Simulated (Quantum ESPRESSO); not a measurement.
# Monolayer MgAl2S4: surface electronic structure, part 7 of 7

Wanted: the bands by layer, the work function or ionisation potential, and valence spectra of monolayer MgAl2S4.

Quantum ESPRESSO 7.5; DFT, PBEsol, plane waves, ultrasoft GBRV pseudopotentials, scalar-relativistic.

So far. Step 2 (The crystal that the slab is cut from): At this level the gap is 1.89 eV on the k-mesh of the self-consistent run, which can miss the band edges.

## 9. Maps in the surface zone

The bands are solved at chosen points on the fixed potential, and their plane-wave coefficients give each state's share by layer.

File bands.in:

```
&control
  calculation = 'bands'
  prefix = 'pes'
  outdir = './tmp'
  pseudo_dir = './pp'
  verbosity = 'high'
/
&system
  ibrav = 0
  nat = 7
  ntyp = 3
  ecutwfc = 40.0
  ecutrho = 200.0
  occupations = 'smearing'
  nbnd = 29
  smearing = 'fd'
  degauss = 0.00147
/
&electrons
  conv_thr = 7e-09
  mixing_beta = 0.3
  electron_maxstep = 120
  mixing_mode = 'local-TF'
  diago_full_acc = .true.
/
ATOMIC_SPECIES
S 32.0600 s_pbesol_v1.4.uspp.F.UPF
Al 26.9815 al_pbesol_v1.uspp.F.UPF
Mg 24.3050 mg_pbesol_v1.4.uspp.F.UPF
CELL_PARAMETERS angstrom
 3.641045120 -0.000000000 0.000000000
 -1.820522560 3.153237570 0.000000000
 0.000000000 0.000000000 24.038372240
ATOMIC_POSITIONS crystal
S 0.666666670 0.333333330 0.687466680
Al 0.333333330 0.666666670 0.646492830
S 0.333333330 0.666666670 0.556897070
Mg 0.666666670 0.333333330 0.500000000
S 0.000000000 0.000000000 0.443102930
Al 0.000000000 0.000000000 0.353507170
S 0.666666670 0.333333330 0.312533320
K_POINTS crystal
82
 0.29823720 -0.25686300 0.00000000 1
 0.38595760 -0.30072320 0.00000000 1
 0.47367790 -0.34458340 0.00000000 1
 -0.43860170 -0.38844350 0.00000000 1
 -0.35088140 -0.43230370 0.00000000 1
 -0.26316100 -0.47616390 0.00000000 1
 ! [... 74 more points ...]
 -0.08772030 0.04386020 0.00000000 1
 0.00000000 0.00000000 0.00000000 1
```

On the command line:

```sh
$ OMP_NUM_THREADS=1 mpirun -n 8 pw.x -nk 8 -in bands.in > bands.out
```

The program printed:

```text
[banner, memory and clock lines left out]
Program PWSCF v.7.5 starts

          URL

     Atomic positions and unit cell read from directory:
     ./tmp/pes.save/

     Message from routine setup:
     using ibrav=0 with symmetry is DISCOURAGED, use correct ibrav instead

     G-vector sticks info

     bravais-lattice index     =            0
     lattice parameter (alat)  =       6.8806  a.u.
     unit-cell volume          =    1862.4491 (a.u.)^3
     number of atoms/cell      =            7
     number of atomic types    =            3
     number of electrons       =        40.00
     number of Kohn-Sham states=           29
     kinetic-energy cutoff     =      40.0000  Ry
     charge density cutoff     =     200.0000  Ry
     Exchange-correlation= SLA  PW   PSX  PSC
                           (   1   4  10   8   0   0   0)

     celldm(1)=   6.880578  celldm(2)=   0.000000  celldm(3)=   0.000000
     celldm(4)=   0.000000  celldm(5)=   0.000000  celldm(6)=   0.000000

     crystal axes: (cart. coord. in units of alat)
               a(1) = (   1.000000  -0.000000   0.000000 )
               a(2) = (  -0.500000   0.866025   0.000000 )
               a(3) = (   0.000000   0.000000   6.602053 )

     reciprocal axes: (cart. coord. in units 2 pi/alat)
               b(1) = (  1.000000  0.577350 -0.000000 )
               b(2) = (  0.000000  1.154701 -0.000000 )
               b(3) = ( -0.000000 -0.000000  0.151468 )

     PseudoPot. # 1 for S  read from file:
     ./pp/s_pbesol_v1.4.uspp.F.UPF
     Pseudo is Ultrasoft + core correction, Zval =  6.0
     Generated by new atomic code, or converted to UPF format
     Using radial grid of  907 points,  6 beta functions with:
                l(1) =   0
                l(2) =   0
                l(3) =   1
                l(4) =   1
                l(5) =   2
                l(6) =   2
     Q(r) pseudized with  8 coefficients,  rinner =    1.300   1.300   1.300
                                                       1.300   1.300

     PseudoPot. # 2 for Al read from file:
     ./pp/al_pbesol_v1.uspp.F.UPF
     Pseudo is Ultrasoft + core correction, Zval =  3.0
     Generated by new atomic code, or converted to UPF format
     Using radial grid of  893 points,  3 beta functions with:
                l(1) =   0
                l(2) =   1
                l(3) =   2
     Q(r) pseudized with  8 coefficients,  rinner =    0.900   0.900   0.900
                                                       0.900   0.900

     PseudoPot. # 3 for Mg read from file:
     ./pp/mg_pbesol_v1.4.uspp.F.UPF
     Pseudo is Ultrasoft, Zval = 10.0
     Generated by new atomic code, or converted to UPF format
     Using radial grid of  821 points,  7 beta functions with:
                l(1) =   0
                l(2) =   0
                l(3) =   0
                l(4) =   1
                l(5) =   1
                l(6) =   2
                l(7) =   2
     Q(r) pseudized with  8 coefficients,  rinner =    1.200   1.200   1.200
                                                       1.200   1.200

     atomic species   valence    mass     pseudopotential
     S                 6.00    32.06000     S ( 1.00)
     Al                3.00    26.98150     Al( 1.00)
     Mg               10.00    24.30500     Mg( 1.00)

     12 Sym. Ops., with inversion, found ( 6 have fractional translation)

                                    s                        frac. trans.

      isym =  1     identity

 cryst.   s( 1) = (     1          0          0      )
                  (     0          1          0      )
                  (     0          0          1      )

 cart.    s( 1) = (  1.0000000  0.0000000  0.0000000 )
                  (  0.0000000  1.0000000  0.0000000 )
                  (  0.0000000  0.0000000  1.0000000 )

      isym =  2     180 deg rotation - cart. axis [1,0,0]

 cryst.   s( 2) = (     1          0          0      )    f =( -0.3333333 )
                  (    -1         -1          0      )       (  0.3333333 )
                  (     0          0         -1      )       ( -0.0000000 )

 cart.    s( 2) = (  1.0000000  0.0000000  0.0000000 )    f =( -0.5000000 )
                  (  0.0000000 -1.0000000  0.0000000 )       (  0.2886751 )
                  (  0.0000000  0.0000000 -1.0000000 )       ( -0.0000000 )

      isym =  3     120 deg rotation - cryst. axis [0,0,1]

 cryst.   s( 3) = (     0          1          0      )
                  (    -1         -1          0      )
                  (     0          0          1      )

 cart.    s( 3) = ( -0.5000000 -0.8660254  0.0000000 )
                  (  0.8660254 -0.5000000  0.0000000 )
                  (  0.0000000  0.0000000  1.0000000 )

      isym =  4     120 deg rotation - cryst. axis [0,0,-1]

 cryst.   s( 4) = (    -1         -1          0      )
                  (     1          0          0      )
                  (     0          0          1      )

 cart.    s( 4) = ( -0.5000000  0.8660254  0.0000000 )
                  ( -0.8660254 -0.5000000  0.0000000 )
                  (  0.0000000  0.0000000  1.0000000 )

      isym =  5     180 deg rotation - cryst. axis [0,1,0]

 cryst.   s( 5) = (    -1         -1          0      )    f =( -0.3333333 )
                  (     0          1          0      )       (  0.3333333 )
                  (     0          0         -1      )       ( -0.0000000 )

 cart.    s( 5) = ( -0.5000000 -0.8660254  0.0000000 )    f =( -0.5000000 )
                  ( -0.8660254  0.5000000  0.0000000 )       (  0.2886751 )
                  (  0.0000000  0.0000000 -1.0000000 )       ( -0.0000000 )

      isym =  6     180 deg rotation - cryst. axis [1,1,0]

 cryst.   s( 6) = (     0          1          0      )    f =( -0.3333333 )
                  (     1          0          0      )       (  0.3333333 )
                  (     0          0         -1      )       ( -0.0000000 )

 cart.    s( 6) = ( -0.5000000  0.8660254  0.0000000 )    f =( -0.5000000 )
                  (  0.8660254  0.5000000  0.0000000 )       (  0.2886751 )
                  (  0.0000000  0.0000000 -1.0000000 )       ( -0.0000000 )

      isym =  7     inversion

 cryst.   s( 7) = (    -1          0          0      )    f =( -0.3333333 )
                  (     0         -1          0      )       (  0.3333333 )
                  (     0          0         -1      )       ( -0.0000000 )

 cart.    s( 7) = ( -1.0000000  0.0000000  0.0000000 )    f =( -0.5000000 )
                  (  0.0000000 -1.0000000  0.0000000 )       (  0.2886751 )
                  (  0.0000000  0.0000000 -1.0000000 )       ( -0.0000000 )

      isym =  8     inv. 180 deg rotation - cart. axis [1,0,0]

[...]
5.3969   5.5220   5.8728   6.1576   6.4219

          k = 0.4737-0.1244 0.0000 (  7976 PWs)   bands (ev):

   -73.8793 -40.8588 -40.8551 -40.8278 -12.9162 -12.9126 -11.7192 -11.4009
    -6.3028  -6.2318  -4.3201  -4.0228  -3.8427  -3.6387  -3.4507  -2.5264
    -2.2557  -1.8913  -1.4627  -0.8160   2.8664   3.0896   3.7170   4.0656
     5.2591   5.4966   5.8459   6.1071   6.5702

          k =-0.4386-0.7018 0.0000 (  7955 PWs)   bands (ev):

   -73.8792 -40.8590 -40.8557 -40.8277 -12.7767 -12.7761 -11.5879 -11.4020
    -6.3897  -6.3706  -4.4753  -4.2816  -4.0511  -3.7982  -3.2696  -2.8345
    -2.1444  -2.0933  -1.6617  -1.1020   2.9551   3.3964   4.0286   4.1085
     5.1035   5.2748   5.8640   6.4104   6.6499

          k =-0.3509-0.7018 0.0000 (  7976 PWs)   bands (ev):

   -73.8792 -40.8587 -40.8562 -40.8277 -12.7536 -12.7529 -11.5672 -11.3956
    -6.2885  -6.2625  -4.6788  -4.5730  -3.9466  -3.7814  -3.3677  -2.8436
    -2.2227  -2.0873  -1.7388  -1.2962   3.1546   3.6504   4.2508   4.5136
     4.9597   5.4315   5.8830   6.4397   7.2211

          k =-0.2632-0.7018 0.0000 (  7975 PWs)   bands (ev):

   -73.8793 -40.8584 -40.8561 -40.8277 -12.8182 -12.8160 -11.6347 -11.3828
[...]
5.0051   5.7966   5.9332   6.2777   6.6934

          k =-0.1754 0.4529 0.0000 (  7979 PWs)   bands (ev):

[...]
5.1050   5.5149   5.7520   6.3348   6.8118

          k =-0.0877 0.4529 0.0000 (  7986 PWs)   bands (ev):

[...]
5.3785   5.5055   5.7854   6.1038   6.5702

          k = 0.0000 0.4529 0.0000 (  7990 PWs)   bands (ev):

[...]
5.2489   5.3767   6.0353   6.1353   6.7865

          k = 0.2982-0.0367 0.0000 (  7938 PWs)   bands (ev):

[...]
4.9372   5.2916   5.6798   5.8528   6.4210

          k = 0.3860-0.0367 0.0000 (  7981 PWs)   bands (ev):

[...]
4.9400   5.2758   5.8505   6.3744   6.4153

          k = 0.4737-0.0367 0.0000 (  7986 PWs)   bands (ev):

[...]
5.0609   5.4936   5.8157   6.3325   6.7432

          k =-0.4386-0.6140 0.0000 (  7978 PWs)   bands (ev):

[...]
4.9437   5.7401   6.0095   6.3755   7.0869

          k =-0.3509-0.6140 0.0000 (  7963 PWs)   bands (ev):

[...]
4.8094   6.2426   6.3673   6.6167   7.1784

          k =-0.2632-0.6140 0.0000 (  7971 PWs)   bands (ev):

[...]
4.8469   5.8850   6.0995   6.5158   7.2640

          k =-0.1754-0.6140 0.0000 (  7959 PWs)   bands (ev):

[...]
5.0918   5.2876   5.8616   6.4025   6.6913

          k =-0.0877-0.6140 0.0000 (  7975 PWs)   bands (ev):

[...]
k = 0.0000 0.5407 0.0000 (  7972 PWs)   bands (ev):

[...]
k =-0.2982-0.0367 0.0000 (  7938 PWs)   bands (ev):

[...]
k = 0.2982 0.0510 0.0000 (  7934 PWs)   bands (ev):

[...]
k = 0.3860 0.0510 0.0000 (  7969 PWs)   bands (ev):

[...]
k = 0.4737 0.0510 0.0000 (  7989 PWs)   bands (ev):

[...]
k =-0.4386-0.5263 0.0000 (  7984 PWs)   bands (ev):

[...]
k =-0.3509-0.5263 0.0000 (  7971 PWs)   bands (ev):

[...]
k =-0.2632-0.5263 0.0000 (  7982 PWs)   bands (ev):

[...]
k =-0.1754-0.5263 0.0000 (  7957 PWs)   bands (ev):

[...]
k =-0.0877-0.5263 0.0000 (  7969 PWs)   bands (ev):

[...]
k = 0.0000-0.5263 0.0000 (  7972 PWs)   bands (ev):

[...]
k = 0.2982 0.1387 0.0000 (  7954 PWs)   bands (ev):

[...]
k = 0.3860 0.1387 0.0000 (  7971 PWs)   bands (ev):

[...]
k = 0.4737 0.1387 0.0000 (  7966 PWs)   bands (ev):

[...]
k =-0.4386-0.4386 0.0000 (  7954 PWs)   bands (ev):

[...]
k =-0.3509-0.4386 0.0000 (  7981 PWs)   bands (ev):

[...]
k = 0.0000-0.4386 0.0000 (  7972 PWs)   bands (ev):

[...]
k = 0.2982 0.2265 0.0000 (  7969 PWs)   bands (ev):

[...]
k = 0.3860 0.2265 0.0000 (  7986 PWs)   bands (ev):

[...]
k = 0.4737 0.2265 0.0000 (  7976 PWs)   bands (ev):

[...]
k = 0.0000-0.3509 0.0000 (  7952 PWs)   bands (ev):

[...]
k = 0.2982 0.3142 0.0000 (  7992 PWs)   bands (ev):

[...]
k = 0.3860 0.3142 0.0000 (  7970 PWs)   bands (ev):

[...]
k = 0.4737 0.3142 0.0000 (  7986 PWs)   bands (ev):

[...]
k = 0.0000-0.2632 0.0000 (  7938 PWs)   bands (ev):

[...]
k = 0.2982 0.4019 0.0000 (  7988 PWs)   bands (ev):

[...]
k = 0.3860 0.4019 0.0000 (  7958 PWs)   bands (ev):

[...]
k = 0.4737 0.4019 0.0000 (  7961 PWs)   bands (ev):

[...]
k =-0.1754-0.1754 0.0000 (  7928 PWs)   bands (ev):

[...]
k =-0.0877-0.1754 0.0000 (  7894 PWs)   bands (ev):

[...]
k = 0.0000-0.1754 0.0000 (  7918 PWs)   bands (ev):

[...]
k = 0.2982 0.4896 0.0000 (  7965 PWs)   bands (ev):

[...]
k = 0.3860 0.4896 0.0000 (  7973 PWs)   bands (ev):

[...]
k = 0.4737 0.4896 0.0000 (  7979 PWs)   bands (ev):

[...]
k =-0.4386-0.0877 0.0000 (  7982 PWs)   bands (ev):

[...]
k =-0.3509-0.0877 0.0000 (  7964 PWs)   bands (ev):

[...]
k =-0.2632-0.0877 0.0000 (  7944 PWs)   bands (ev):

[...]
k =-0.1754-0.0877 0.0000 (  7920 PWs)   bands (ev):

[...]
k =-0.0877-0.0877 0.0000 (  7880 PWs)   bands (ev):

[...]
k = 0.0000-0.0877 0.0000 (  7850 PWs)   bands (ev):

[...]
k = 0.2982 0.5774 0.0000 (  7957 PWs)   bands (ev):

[...]
k = 0.3860 0.5774 0.0000 (  7969 PWs)   bands (ev):

[...]
4.8290   6.3236   6.3650   6.4730   7.0389

          k = 0.4737 0.5774 0.0000 (  7975 PWs)   bands (ev):

[...]
5.0024   5.8115   5.9396   6.2776   6.7035

          k =-0.4386 0.0000 0.0000 (  7985 PWs)   bands (ev):

[...]
4.9276   5.3325   5.9329   6.2994   6.4593

          k =-0.3509 0.0000 0.0000 (  7961 PWs)   bands (ev):

[...]
4.7299   5.0823   5.9555   6.0414   6.3281

          k =-0.2632 0.0000 0.0000 (  7937 PWs)   bands (ev):

[...]
4.9782   5.3936   5.5452   5.6257   6.3171

          k =-0.1754-0.0000 0.0000 (  7887 PWs)   bands (ev):

[...]
-5.6018  -4.5528  -3.3049  -3.2911  -2.9196  -2.5594  -2.5391  -1.6640
    -1.1584  -0.8819  -0.4246  -0.0920   3.3102   3.5216   4.2730   4.3380
     5.0255   5.2968   5.3134   5.6031   5.7986

          k =-0.0877 0.0000 0.0000 (  7855 PWs)   bands (ev):

   -73.8795 -40.8534 -40.8531 -40.8287 -13.9552 -13.9330 -12.5857 -11.7666
    -5.7121  -4.5696  -2.9048  -2.5974  -2.5759  -2.3197  -2.3192  -1.6262
    -0.6157  -0.4506  -0.1343   0.0498   2.6665   2.8956   4.5663   4.6249
     4.8632   5.0711   5.1405   5.1845   5.2511

          k = 0.0000 0.0000 0.0000 (  7867 PWs)   bands (ev):

   -73.8795 -40.8530 -40.8530 -40.8288 -14.0049 -13.9822 -12.6285 -11.7933
    -5.7550  -4.5911  -2.9064  -2.2437  -2.2437  -2.2425  -2.2425  -1.6460
    -0.3592  -0.3592   0.0829   0.0829   2.3376   2.5811   4.4643   4.7809
     4.9706   4.9706   4.9986   4.9986   5.1487

     XML data file, pseudopotentials, collected wavefunctions

                                        0.00s GPU  (     828 calls)
```

The job ended after 2.1 min (8 MPI ranks of Arm Neoverse N1, shared host; 17 min of CPU time).

A(k, E = -0.30 eV), top over kx and ky. Zero: valence-band maximum; centre [0, 0, 0]; axes [1, 0, 0], [0, 1, 0].

Values in eV⁻¹, 12 rows by 16 columns, each cell a mean:
```
0.0539 0.0234 0.0133 0.0086 0.0078 0.0091 0.0153 0.0331 0.0331 0.0153 0.0091 0.0078 0.0086 0.0133 0.0234 0.0539
0.0432 0.0179 0.0098 0.0086 0.0074 0.0084 0.0153 0.0317 0.0317 0.0153 0.0084 0.0074 0.0086 0.0098 0.0179 0.0432
0.0548 0.0301 0.0182 0.0113 0.0093 0.0101 0.0168 0.0356 0.0356 0.0168 0.0101 0.0093 0.0113 0.0182 0.0301 0.0548
0.0326 0.0378 0.0355 0.0310 0.0229 0.0212 0.0326 0.0506 0.0506 0.0326 0.0212 0.0229 0.0310 0.0355 0.0378 0.0326
0.0121 0.0143 0.0215 0.0373 0.0503 0.0567 0.0649 0.0648 0.0648 0.0649 0.0567 0.0503 0.0373 0.0215 0.0143 0.0121
0.0073 0.0075 0.0100 0.0181 0.0388 0.0620 0.0727 0.0927 0.0927 0.0727 0.0620 0.0388 0.0181 0.0100 0.0075 0.0073
0.0073 0.0075 0.0100 0.0181 0.0388 0.0620 0.0727 0.0927 0.0927 0.0727 0.0620 0.0388 0.0181 0.0100 0.0075 0.0073
0.0121 0.0143 0.0215 0.0373 0.0503 0.0567 0.0649 0.0648 0.0648 0.0649 0.0567 0.0503 0.0373 0.0215 0.0143 0.0121
0.0326 0.0378 0.0355 0.0310 0.0229 0.0212 0.0326 0.0506 0.0506 0.0326 0.0212 0.0229 0.0310 0.0355 0.0378 0.0326
0.0548 0.0301 0.0182 0.0113 0.0093 0.0101 0.0168 0.0356 0.0356 0.0168 0.0101 0.0093 0.0113 0.0182 0.0301 0.0548
0.0432 0.0179 0.0098 0.0086 0.0074 0.0084 0.0153 0.0317 0.0317 0.0153 0.0084 0.0074 0.0086 0.0098 0.0179 0.0432
0.0539 0.0234 0.0133 0.0086 0.0078 0.0091 0.0153 0.0331 0.0331 0.0153 0.0091 0.0078 0.0086 0.0133 0.0234 0.0539
```
Columns: kx (Å⁻¹) from -1.21 to 1.21; rows upwards: ky (Å⁻¹) from -1.21 to 1.21.

A(k, E = -0.80 eV), top over kx and ky. Zero: valence-band maximum; centre [0, 0, 0]; axes [1, 0, 0], [0, 1, 0].

Ten even steps from '0' (0.015 eV⁻¹) to '9' (0.137 eV⁻¹):
```
23510024242001532
57100015251000175
57200015251000275
22610124242101622
22254462126445222
64222365456322246
12432265956223421
00153496469435100
00037764246773000
00153496469435100
12432265956223421
64222365456322246
22254462126445222
22610124242101622
57200015251000275
57100015251000175
23510024242001532
```
Columns: kx (Å⁻¹) from -1.21 to 1.21; rows upwards: ky (Å⁻¹) from -1.21 to 1.21.

Levels are drawn here with a half width of 0.2 eV, so heights of A(k,E) don't compare between steps with other widths.

In the map at -0.30 eV the intensity peaks 0.15 Å⁻¹ from the map's centre (the map runs past the first zone), and 40 % of the points pass 30 % of that peak; the grid step of 0.15 Å⁻¹ is coarse against sharp contours.

## 10. What came out

| Quantity | Value |
| --- | --- |
| ionisation potential | 5.29 eV |
| electron affinity (Kohn–Sham) | 3.32 eV |

**Reading.** The valence top of monolayer MgAl2S4 lies 5.29 eV below the vacuum and the lowest empty level 3.32 eV. The gap on the path is indirect, from Γ to M. At 21.2 eV the valence spectrum has its highest listed peaks within 10.2 eV at 0.8 eV (S 3p), 1.8 eV (S 3p), 2.4 eV (S 3p), 3.4 eV (S 3p) and 6.3 eV (S 3p). At 1486.7 eV the valence spectrum has its highest listed peaks within 13 eV at 1.8 eV (S 3p), 2.3 eV (S 3p), 3.5 eV (S 3p), 6.3 eV (S 3p) and 11.7 eV (S 3s), and the deeper S 3s line at 13.0 eV is higher still. The shell named is the one with most of the intensity, cross sections included, not always the one with most states there. In the main run, from 1486.7 eV towards hard X-rays the S 3s share grows by 22 points, as its cross section falls more slowly with photon energy than those of the shells it gains on. The structure comes from a computed Materials Project entry, not from a measurement. The affinity uses the Kohn–Sham gap, which is too small, so the true affinity is lower and the true ionisation potential usually higher.

[Logs are printed without paths, hosts, clocks, repeated set-up lines and the standing remarks that a program may print on its own settings, such as how far it seeks lower states.]

[Hosts, paths, dates, database ids (printed as entryN), source tags and the programs' standing remarks are cut or masked in the printed files.]

[Maps of the electrostatic potential energy from the unnamed code leave out the sawtooth potential of an applied field or a dipole correction, so their vacuum need not be flat; work functions include it.]
